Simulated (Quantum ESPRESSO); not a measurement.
# NaI (Fm-3m): potentials for phonons, part 2 of 3

Wanted: the same phonon run on NaI (Fm-3m) at several levels.

Quantum ESPRESSO 7.5; DFT LDA, scalar-relativistic, plane waves, PseudoDojo norm-conserving pseudopotentials.

So far. Step 2 (A first look): A gap of 3.3 eV opens on this mesh, so the crystal is taken as an insulator; the start stands at -1.6 GPa. Step 4 (Ground state): The cell stands at 0.001 GPa, close enough for phonons.

## Step 5: Zone-centre response

At q = 0 one unit cell holds all displacements; symmetry groups them into irreducible representations that are solved one by one. The response to a field gives ε∞ and the Born charges, which polar modes need.

File ph.in:

```
phonons
 &inputph
    prefix='x',
    outdir='./tmp',
    fildyn='g.dyn',
    tr2_ph=1.0d-18,
    epsil=.true.,
 /
0.000000000000 0.000000000000 0.000000000000
```

Started as:

```bash
OMP_NUM_THREADS=1 mpirun -n 4 ph.x -nk 4 -in ph.in > ph.out
```

Log:

```text
[banners, grids, parts of the stress and lines that vanish by symmetry left out]
[banner, memory and clock lines left out]
Program PHONON v.7.5

     ./tmp/x.save/

     IMPORTANT: XC functional enforced from input :
     Exchange-correlation= PW
                           (   1   4   0   0   0   0   0)
     Any further DFT definition will be discarded
     Please, verify this is what you really want

     G-vector sticks info

     Reading collected, re-writing distributed wavefunctions in ./tmp/

     Number and degeneracy of irreps per q-point
       N         xq(1)         xq(2)         xq(3)   N irreps
       1   0.000000000   0.000000000   0.000000000       2
        3   3

     Calculation of q =    0.0000000   0.0000000   0.0000000

     phonons

     bravais-lattice index     =            0
     lattice parameter (alat)  =       8.3679  a.u.
     unit-cell volume          =     414.3221 (a.u.)^3
     number of atoms/cell      =            2
     number of atomic types    =            2
     kinetic-energy cut-off    =      88.0000  Ry
     charge density cut-off    =     352.0000  Ry
     convergence threshold     =      1.0E-18
     beta                      =       0.7000
     number of iterations used =            4
     Exchange-correlation= PW
                           (   1   4   0   0   0   0   0)

     celldm(1)=    8.36792  celldm(2)=    0.00000  celldm(3)=    0.00000
     celldm(4)=    0.00000  celldm(5)=    0.00000  celldm(6)=    0.00000

     crystal axes: (cart. coord. in units of alat)
               a(1) = ( -0.7071  0.0000  0.7071 )
               a(2) = (  0.0000  0.7071  0.7071 )
               a(3) = ( -0.7071  0.7071  0.0000 )

     reciprocal axes: (cart. coord. in units 2 pi/alat)
               b(1) = ( -0.7071 -0.7071  0.7071 )
               b(2) = (  0.7071  0.7071  0.7071 )
               b(3) = ( -0.7071  0.7071 -0.7071 )

     Atoms inside the unit cell:

     Cartesian axes

     site n.  atom      mass           positions (alat units)
        1  Na     22.9898   tau(    1) = (    0.00000    0.00000    0.00000  )
        2  I     126.9045   tau(    2) = (   -0.70711    0.70711    0.70711  )

     Computing dynamical matrix for
                    q = (   0.0000000   0.0000000   0.0000000 )

     49 Sym.Ops. (with q -> -q+G )

     G cutoff =  624.3359  (  45911 G-vectors)     FFT grid: ( 50, 50, 50)
     number of k points=    29
                       cart. coord. in units 2pi/alat
        k(    1) = (   0.0000000   0.0000000   0.0000000), wk =   0.0039062
        k(    2) = (  -0.0883883   0.0883883  -0.0883883), wk =   0.0312500
        k(    3) = (  -0.1767767   0.1767767  -0.1767767), wk =   0.0312500
        [... further k-points left out ...]

     PseudoPot. # 1 for Na read from file:
     ./pseudo/Na.upf
     Pseudo is Norm-conserving, Zval =  9.0
     Using radial grid of 1968 points,  4 beta functions with:
                l(1) =   0
                l(2) =   0
                l(3) =   1
                l(4) =   1

     PseudoPot. # 2 for I  read from file:
     ./pseudo/I.upf
     Pseudo is Norm-conserving + core correction, Zval =  7.0
     Using radial grid of 1182 points,  6 beta functions with:
                l(1) =   0
                l(2) =   0
                l(3) =   1
                l(4) =   1
                l(5) =   2
                l(6) =   2

     Mode symmetry, O_h (m-3m)  point group:

     Electric field:
     Dielectric constant
     Born effective charges as d Force / d E

     Atomic displacements:
     There are    2 irreducible representations

     Representation     1      3 modes -  To be done

     Representation     2      3 modes -  To be done

     Alpha used in Ewald sum =   2.8000

     Electric Fields Calculation

      iter #   1   av.it.:   6.8
      thresh= 1.000E-02 alpha_mix =  0.700 |ddv_scf|^2 =  1.530E-07

      iter #   2   av.it.:  12.3
      thresh= 3.912E-05 alpha_mix =  0.700 |ddv_scf|^2 =  1.519E-08

      iter #   3   av.it.:  12.2
      thresh= 1.232E-05 alpha_mix =  0.700 |ddv_scf|^2 =  5.280E-11

      iter #   4   av.it.:  12.4
      thresh= 7.266E-07 alpha_mix =  0.700 |ddv_scf|^2 =  3.566E-13

      iter #   5   av.it.:  12.7
      thresh= 5.972E-08 alpha_mix =  0.700 |ddv_scf|^2 =  1.585E-15

      iter #   6   av.it.:  12.8
      thresh= 3.981E-09 alpha_mix =  0.700 |ddv_scf|^2 =  1.292E-17

      iter #   7   av.it.:  13.5
      thresh= 3.594E-10 alpha_mix =  0.700 |ddv_scf|^2 =  7.660E-20

     End of electric fields calculation

          Dielectric constant in cartesian axis

          (       3.642596904      -0.000000000      -0.000000000 )
          (      -0.000000000       3.642596904       0.000000000 )
          (      -0.000000000       0.000000000       3.642596904 )

          Effective charges (d Force / dE) in cartesian axis without acoustic sum rule applied (asr)

           atom    1  Na    Mean Z*:        1.16728
      Ex  (        1.16728        0.00000        0.00000 )
      Ey  (       -0.00000        1.16728       -0.00000 )
      Ez  (        0.00000       -0.00000        1.16728 )
           atom    2  I     Mean Z*:       -1.16930
      Ex  (       -1.16930        0.00000        0.00000 )
      Ey  (        0.00000       -1.16930        0.00000 )
      Ez  (        0.00000        0.00000       -1.16930 )

          Effective charges Sum: Mean:       -0.00202
             -0.00202        0.00000        0.00000
              0.00000       -0.00202       -0.00000
              0.00000       -0.00000       -0.00202

          Effective charges (d Force / dE) in cartesian axis with asr applied:
           atom    1  Na    Mean Z*:        1.16829
      E*x (        1.16829       -0.00000       -0.00000 )
      E*y (       -0.00000        1.16829       -0.00000 )
      E*z (       -0.00000       -0.00000        1.16829 )
           atom    2  I     Mean Z*:       -1.16829
      E*x (       -1.16829        0.00000        0.00000 )
      E*y (        0.00000       -1.16829        0.00000 )
      E*z (        0.00000        0.00000       -1.16829 )

     Representation #   1 modes #   1   2   3

     Self-consistent Calculation

      iter #   1   av.it.:   5.9
      thresh= 1.000E-02 alpha_mix =  0.700 |ddv_scf|^2 =  3.844E-08

      iter #   2   av.it.:  12.9
      thresh= 1.961E-05 alpha_mix =  0.700 |ddv_scf|^2 =  3.057E-09

      iter #   3   av.it.:  12.7
      thresh= 5.529E-06 alpha_mix =  0.700 |ddv_scf|^2 =  3.068E-11

      iter #   4   av.it.:  12.8
      thresh= 5.539E-07 alpha_mix =  0.700 |ddv_scf|^2 =  4.380E-14

      iter #   5   av.it.:  13.6
      thresh= 2.093E-08 alpha_mix =  0.700 |ddv_scf|^2 =  1.315E-15

      iter #   6   av.it.:  13.1
      thresh= 3.626E-09 alpha_mix =  0.700 |ddv_scf|^2 =  8.782E-18

      iter #   7   av.it.:  13.7
      thresh= 2.964E-10 alpha_mix =  0.700 |ddv_scf|^2 =  4.921E-20

     End of self-consistent calculation

     Convergence has been achieved

     Representation #   2 modes #   4   5   6

     Self-consistent Calculation

      iter #   1   av.it.:   8.0
      thresh= 1.000E-02 alpha_mix =  0.700 |ddv_scf|^2 =  6.006E-07

      iter #   2   av.it.:  13.6
      thresh= 7.750E-05 alpha_mix =  0.700 |ddv_scf|^2 =  7.506E-09

      iter #   3   av.it.:  13.3
      thresh= 8.664E-06 alpha_mix =  0.700 |ddv_scf|^2 =  5.658E-10

      iter #   4   av.it.:  12.8
      thresh= 2.379E-06 alpha_mix =  0.700 |ddv_scf|^2 =  2.442E-12

      iter #   5   av.it.:  13.7
      thresh= 1.563E-07 alpha_mix =  0.700 |ddv_scf|^2 =  2.166E-14

      iter #   6   av.it.:  13.3
      thresh= 1.472E-08 alpha_mix =  0.700 |ddv_scf|^2 =  7.179E-17

      iter #   7   av.it.:  13.6
      thresh= 8.473E-10 alpha_mix =  0.700 |ddv_scf|^2 =  3.482E-18

      iter #   8   av.it.:  13.7
      thresh= 1.866E-10 alpha_mix =  0.700 |ddv_scf|^2 =  8.636E-21

     End of self-consistent calculation

     Convergence has been achieved

     Number of q in the star =    1
     List of q in the star:
          1   0.000000000   0.000000000   0.000000000

          Dielectric constant in cartesian axis

          (       3.642596904      -0.000000000      -0.000000000 )
          (      -0.000000000       3.642596904       0.000000000 )
          (      -0.000000000       0.000000000       3.642596904 )

          Effective charges (d Force / dE) in cartesian axis without acoustic sum rule applied (asr)

           atom    1  Na    Mean Z*:        1.16728
      Ex  (        1.16728        0.00000        0.00000 )
      Ey  (       -0.00000        1.16728       -0.00000 )
      Ez  (        0.00000       -0.00000        1.16728 )
           atom    2  I     Mean Z*:       -1.16930
      Ex  (       -1.16930        0.00000        0.00000 )
      Ey  (        0.00000       -1.16930        0.00000 )
      Ez  (        0.00000        0.00000       -1.16930 )

          Effective charges Sum: Mean:       -0.00202
             -0.00202        0.00000        0.00000
              0.00000       -0.00202       -0.00000
              0.00000       -0.00000       -0.00202

          Effective charges (d Force / dE) in cartesian axis with asr applied:
           atom    1  Na    Mean Z*:        1.16829
      E*x (        1.16829       -0.00000       -0.00000 )
      E*y (       -0.00000        1.16829       -0.00000 )
      E*z (       -0.00000       -0.00000        1.16829 )
           atom    2  I     Mean Z*:       -1.16829
      E*x (       -1.16829        0.00000        0.00000 )
      E*y (        0.00000       -1.16829        0.00000 )
      E*z (        0.00000        0.00000       -1.16829 )

     Diagonalizing the dynamical matrix

     q = (    0.000000000   0.000000000   0.000000000 )

 **************************************************************************
     freq (    1) =       0.107431 [THz] =       3.583497 [cm-1]
     freq (    2) =       0.107431 [THz] =       3.583497 [cm-1]
     freq (    3) =       0.107431 [THz] =       3.583497 [cm-1]
     freq (    4) =       3.915308 [THz] =     130.600621 [cm-1]
     freq (    5) =       3.915308 [THz] =     130.600621 [cm-1]
     freq (    6) =       3.915308 [THz] =     130.600621 [cm-1]
 **************************************************************************

     Mode symmetry, O_h (m-3m)  point group:

     freq (   1-   3) =          3.6  [cm-1]   --> T_1u G_15  G_4- I
     freq (   4-   6) =        130.6  [cm-1]   --> T_1u G_15  G_4- I
```

Wall time 3.7 min (4 MPI ranks of Intel Xeon at 2.70GHz, shared host); 15 min of CPU time.

This step gave:

```yaml
miss_of_the_charge_sum_rule: 0.002020 e
largest_acoustic_frequency_at_the_zone_centre_before_the_sum_rule: 3.58 cm⁻¹
highest_optical_zone_centre_mode_no_lo_to_term: 130.6 cm⁻¹
lowest_optical_zone_centre_mode: 130.6 cm⁻¹
mean_high_frequency_dielectric_constant: 3.643
largest_born_charge_in_size_third_of_the_trace: 1.169 e
```

Born charge (rows field, columns displacement), before the sum rule (e), principal values of the symmetric part by kind of site:

```csv
atom,atoms with these values,low,middle,high,mean
Na1,1,1.17,1.17,1.17,1.17
I2,1,-1.17,-1.17,-1.17,-1.17
```

In full for I2:

```
-1.17  0.00  0.00
 0.00 -1.17  0.00
 0.00  0.00 -1.17
```

High-frequency dielectric tensor:

```
3.64 0.00 0.00
0.00 3.64 0.00
0.00 0.00 3.64
```

The acoustic modes at Γ come out as far as 3.6 cm⁻¹ from zero, where they should vanish, a small numerical error; the Born charges miss their sum rule by 0.0020 e, which is good.

## Step 6: Zone-centre analysis

A rigid shift of the crystal must cost nothing, but grids and finite bases break this; the acoustic sum rule is imposed before the matrix is diagonalised again. With Born charges the intensities follow, and the static dielectric tensor.

File dynmat.in:

```
 &input
    fildyn='g.dyn',
    asr='simple',
    fileig='dynmat.eig',
    lperm=.true.,
 /
```

Started as:

```bash
dynmat.x -in dynmat.in > dynmat.out
```

Log:

```text
[banner, memory and clock lines left out]
Program DYNMAT v.7.5

     Reading Dynamical Matrix from file g.dyn
     ...Force constants read
     ...epsilon and Z* read
     A direction for q was not specified:TO-LO splitting will be absent

     Polarizability (A^3 units)
     multiply by 0.531670 for Clausius-Mossotti correction
        12.911079   -0.000000   -0.000000
        -0.000000   12.911079    0.000000
        -0.000000    0.000000   12.911079

     IR activities are in (D/A)^2/amu units

# mode   [cm-1]    [THz]      IR
    1     -0.00   -0.0000    0.0000
    2     -0.00   -0.0000    0.0000
    3      0.00    0.0000    0.0000
    4    130.33    3.9072    1.6179
    5    130.33    3.9072    1.6179
    6    130.33    3.9072    1.6179

Electronic dielectric permittivity tensor (relative, adimensional)
         3.642597   -0.000000   -0.000000
        -0.000000    3.642597    0.000000
        -0.000000    0.000000    3.642597

 ... with zone-center polar mode contributions
         6.951406   -0.000000    0.000000
        -0.000000    6.951406    0.000000
         0.000000    0.000000    6.951406
```

Wall time 0.71 s (1 thread).

This step gave:

```
highest optical zone-centre mode (no LO-TO term) : 130.3 cm⁻¹
lowest optical zone-centre mode                  : 130.3 cm⁻¹
mean static dielectric constant                  : 6.951
```

Unit eigenvectors of the mass-weighted matrix after the sum rule; no LO-TO term. Modes at Γ, with each element's share of the kinetic energy:

```csv
mode,frequency (cm⁻¹),symmetry,Na %,I %
1,0.0,acoustic,15,85
2,0.0,acoustic,15,85
3,0.0,acoustic,15,85
4,130.3,T1u,85,15
5,130.3,T1u,85,15
6,130.3,T1u,85,15
```

Displacements in mode 5 (130.3 cm⁻¹), the largest set to 1:
```
Na1  0.00  1.00  0.00
I2   0.00 -0.18  0.00
```

Degenerate modes summed, no LO-TO term. Lines of the infrared spectrum (strongest = 100):

```csv
position (cm⁻¹),lines merged,label,"IR intensity, relative"
130,3,T1u,100
```

Static dielectric tensor (ions relaxed, fixed cell):

```
6.95 0.00 0.00
0.00 6.95 0.00
0.00 0.00 6.95
```

The rule moves no optical mode by more than 0.3 cm⁻¹.

## Step 7: Modes along a direction of q (1 0 0)

A longitudinal polar mode sets up a macroscopic field that stiffens it; the term hangs on the direction from which q goes to zero.

File dynmat.in:

```
 &input
    fildyn='g.dyn',
    asr='simple',
    fileig='dynmat.eig',
    q(1)=1.0,
    q(2)=0.0,
    q(3)=0.0,
 /
```

Started as:

```bash
dynmat.x -in dynmat.in > dynmat.out
```

Log:

```text
[banner, memory and clock lines left out]
Program DYNMAT v.7.5

     Reading Dynamical Matrix from file g.dyn
     ...Force constants read
     ...epsilon and Z* read

     Polarizability (A^3 units)
     multiply by 0.531670 for Clausius-Mossotti correction
        12.911079   -0.000000   -0.000000
        -0.000000   12.911079    0.000000
        -0.000000    0.000000   12.911079

     IR activities are in (D/A)^2/amu units

# mode   [cm-1]    [THz]      IR
    1     -0.00   -0.0000    0.0000
    2      0.00    0.0000    0.0000
    3      0.00    0.0000    0.0000
    4    130.33    3.9072    1.6179
    5    130.33    3.9072    1.6179
    6    180.04    5.3975    1.6179
```

It took 0.67 s on 1 thread.

Read from the output:

```yaml
highest_mode_moved_by_the_lo_to_term: 180.0 cm⁻¹
```

Zone-centre frequencies as printed; negative means imaginary. Modes:

```csv
mode,frequency (cm⁻¹)
1,0
2,0
3,0
4,130.3
5,130.3
6,180
```

The field moves one mode, from 130 to 180 cm⁻¹; the others stay.

## Step 8: Relaxation, LDA, JTH PAW

Each level has its own equilibrium cell, and frequencies belong to that cell.

The potential files change with the level, under the same file names as before.

This step: DFT LDA, scalar-relativistic, plane waves, JTH PAW pseudopotentials (Quantum ESPRESSO 7.5).

File relax.in:

```
 &control
    calculation='vc-relax',
    prefix='x',
    outdir='./tmp',
    pseudo_dir='./pseudo',
    tprnfor=.true.,
    tstress=.true.,
    forc_conv_thr=2.0d-05,
    etot_conv_thr=1.0d-07,
    nstep=40,
 /
 &system
    ibrav=0,
    nat=2,
    ntyp=2,
    ecutwfc=50.0,
    ecutrho=250.0,
    occupations='fixed',
    nbnd=10,
 /
 &electrons
    conv_thr=1.0d-11,
    mixing_beta=0.7,
    electron_maxstep=100,
 /
 &ions
 /
 &cell
    press_conv_thr=0.2,
 /
ATOMIC_SPECIES
 Na     22.9898  Na.upf
 I     126.9045  I.upf
CELL_PARAMETERS angstrom
    -3.131149700    0.000000000    3.131149700
     0.000000000    3.131149700    3.131149700
    -3.131149700    3.131149700    0.000000000
ATOMIC_POSITIONS crystal
 Na     0.000000000   0.000000000   0.000000000
 I      0.500000000   0.500000000   0.500000000
K_POINTS automatic
 8 8 8 0 0 0
```

Started as:

```bash
OMP_NUM_THREADS=1 mpirun -n 4 pw.x -nk 4 -in relax.in > relax.out
```

Log:

```text
[banners, grids, parts of the stress and lines that vanish by symmetry left out]
[banner, memory and clock lines left out]
Program PWSCF v.7.5

[...]
kinetic-energy cutoff     =      50.0000  Ry
     charge density cutoff     =     250.0000  Ry
     scf convergence threshold =      1.0E-11
[...]
energy convergence thresh.=      1.0E-07
     force convergence thresh. =      2.0E-05
     press convergence thresh. =      2.0E-01
     Exchange-correlation= SLA PW NOGX NOGC
                           (   1   4   0   0   0   0   0)
[...]
48 Sym. Ops., with inversion, found
[...]
number of k points=    29
[...]
End of self-consistent calculation
[...]
highest occupied, lowest unoccupied level (ev):     2.4251    6.0341
!    total energy              =    -475.19956442 Ry
[...]
convergence has been achieved in   9 iterations
[...]
scf convergence threshold =      1.0E-13
[...]
press convergence thresh. =      2.0E-01
     Exchange-correlation= SLA PW NOGX NOGC
                           (   1   4   0   0   0   0   0)
[...]
48 Sym. Ops., with inversion, found
[...]
number of k points=    29
[...]
c_bands:  1 eigenvalues not converged
     c_bands:  1 eigenvalues not converged
[...]
End of self-consistent calculation
[...]
highest occupied, lowest unoccupied level (ev):     2.6031    6.2741
!    total energy              =    -475.19939192 Ry
[...]
convergence has been achieved in  10 iterations
[...]
atom    1 type  1   force =    -0.00000000    0.00000000    0.00000000
     atom    2 type  2   force =     0.00000000   -0.00000000   -0.00000000
     Total force =     0.000000     Total SCF correction =     0.000000
[...]
total   stress  (Ry/bohr**3)                   (kbar)     P=       -0.05
[...]
XML data file, charge density, pseudopotentials, collected wavefunctions
```

Run time: 33 s. Hardware: 4 MPI ranks; 2.2 min of CPU time.

Relaxation path:

```csv
step,energy less that of the first step (eV),largest force (eV/Å),pressure (GPa),volume (Å³)
1,0.0000,0.0000,-0.42,61.40
2,-0.0003,0.0000,-0.38,61.26
3,-0.0008,0.0000,-0.31,61.06
4,-0.0012,0.0000,-0.20,60.77
5,-0.0016,0.0000,-0.04,60.32
6,-0.0016,0.0000,0.00,60.21
7,-0.0016,0.0000,0.00,60.21
8,0.0023,0.0000,-0.01,60.21
```

```csv
"conventional cell, symmetrised",before,after,change
a (Å),6.262,6.222,-0.6 %
b (Å),6.262,6.222,-0.6 %
c (Å),6.262,6.222,-0.6 %
volume (Å³/atom),30.70,30.11,-1.9 %
```

Final coordinates:

```cif
data_structure
_symmetry_space_group_name_H-M 'P 1'
_symmetry_Int_Tables_number 1
_cell_length_a 4.3995
_cell_length_b 4.3995
_cell_length_c 4.3995
_cell_angle_alpha 60.000
_cell_angle_beta 60.000
_cell_angle_gamma 60.000
_cell_volume 60.21
loop_
_atom_site_label
_atom_site_type_symbol
_atom_site_fract_x
_atom_site_fract_y
_atom_site_fract_z
_atom_site_occupancy
Na1 Na 0.00000 0.00000 0.00000 1
I2 I 0.50000 0.50000 0.50000 1
```

Numbers from this step:

| Property | Result |
| --- | --- |
| volume per atom | 30.11 Å³ |
| pressure | -0.005 GPa |
| gap on the k-mesh | 3.671 eV |

The volume changes by -1.9 % from the cell with which this run began.

## Step 9: Self-consistent run for the response, LDA, JTH PAW

File scf.in:

```
 &control
    calculation='scf',
    prefix='x',
    outdir='./tmp',
    pseudo_dir='./pseudo',
    tprnfor=.true.,
    tstress=.true.,
 /
 &system
    ibrav=0,
    nat=2,
    ntyp=2,
    ecutwfc=50.0,
    ecutrho=250.0,
    occupations='fixed',
    nbnd=10,
 /
 &electrons
    conv_thr=1.0d-12,
    mixing_beta=0.7,
    electron_maxstep=100,
 /
ATOMIC_SPECIES
 Na     22.9898  Na.upf
 I     126.9045  I.upf
CELL_PARAMETERS angstrom
    -3.110900098    0.000000000    3.110900098
     0.000000000    3.110900098    3.110900098
    -3.110900098    3.110900098    0.000000000
ATOMIC_POSITIONS crystal
 Na     0.000000000   0.000000000   0.000000000
 I      0.500000000   0.500000000   0.500000000
K_POINTS automatic
 8 8 8 0 0 0
```

Started as:

```bash
OMP_NUM_THREADS=1 mpirun -n 4 pw.x -nk 4 -in scf.in > scf.out
```

Log:

```text
[banners, grids, parts of the stress and lines that vanish by symmetry left out]
[banner, memory and clock lines left out]
Program PWSCF v.7.5

[...]
kinetic-energy cutoff     =      50.0000  Ry
     charge density cutoff     =     250.0000  Ry
     scf convergence threshold =      1.0E-12
[...]
Exchange-correlation= SLA PW NOGX NOGC
                           (   1   4   0   0   0   0   0)
[...]
48 Sym. Ops., with inversion, found
[...]
number of k points=    29
[...]
End of self-consistent calculation
[...]
highest occupied, lowest unoccupied level (ev):     2.6031    6.2741
!    total energy              =    -475.19939192 Ry
[...]
convergence has been achieved in   9 iterations
[...]
atom    1 type  1   force =    -0.00000000    0.00000000   -0.00000000
     atom    2 type  2   force =     0.00000000   -0.00000000    0.00000000
     Total force =     0.000000     Total SCF correction =     0.000000
[...]
total   stress  (Ry/bohr**3)                   (kbar)     P=       -0.05
[...]
XML data file, charge density, pseudopotentials, collected wavefunctions
```

The job ended after 5.9 s (4 MPI ranks).

(Part 2 of 3 ends here.)

[Host names and launcher messages were left out of these logs when they were recorded.]

[Logs are printed without paths, hosts, clocks, repeated set-up lines and the standing remarks that a program may print on its own settings, such as how far it seeks lower states.]

[Hosts, paths, dates, database ids (printed as entryN), source tags and the programs' standing remarks are cut or masked in the printed files.]
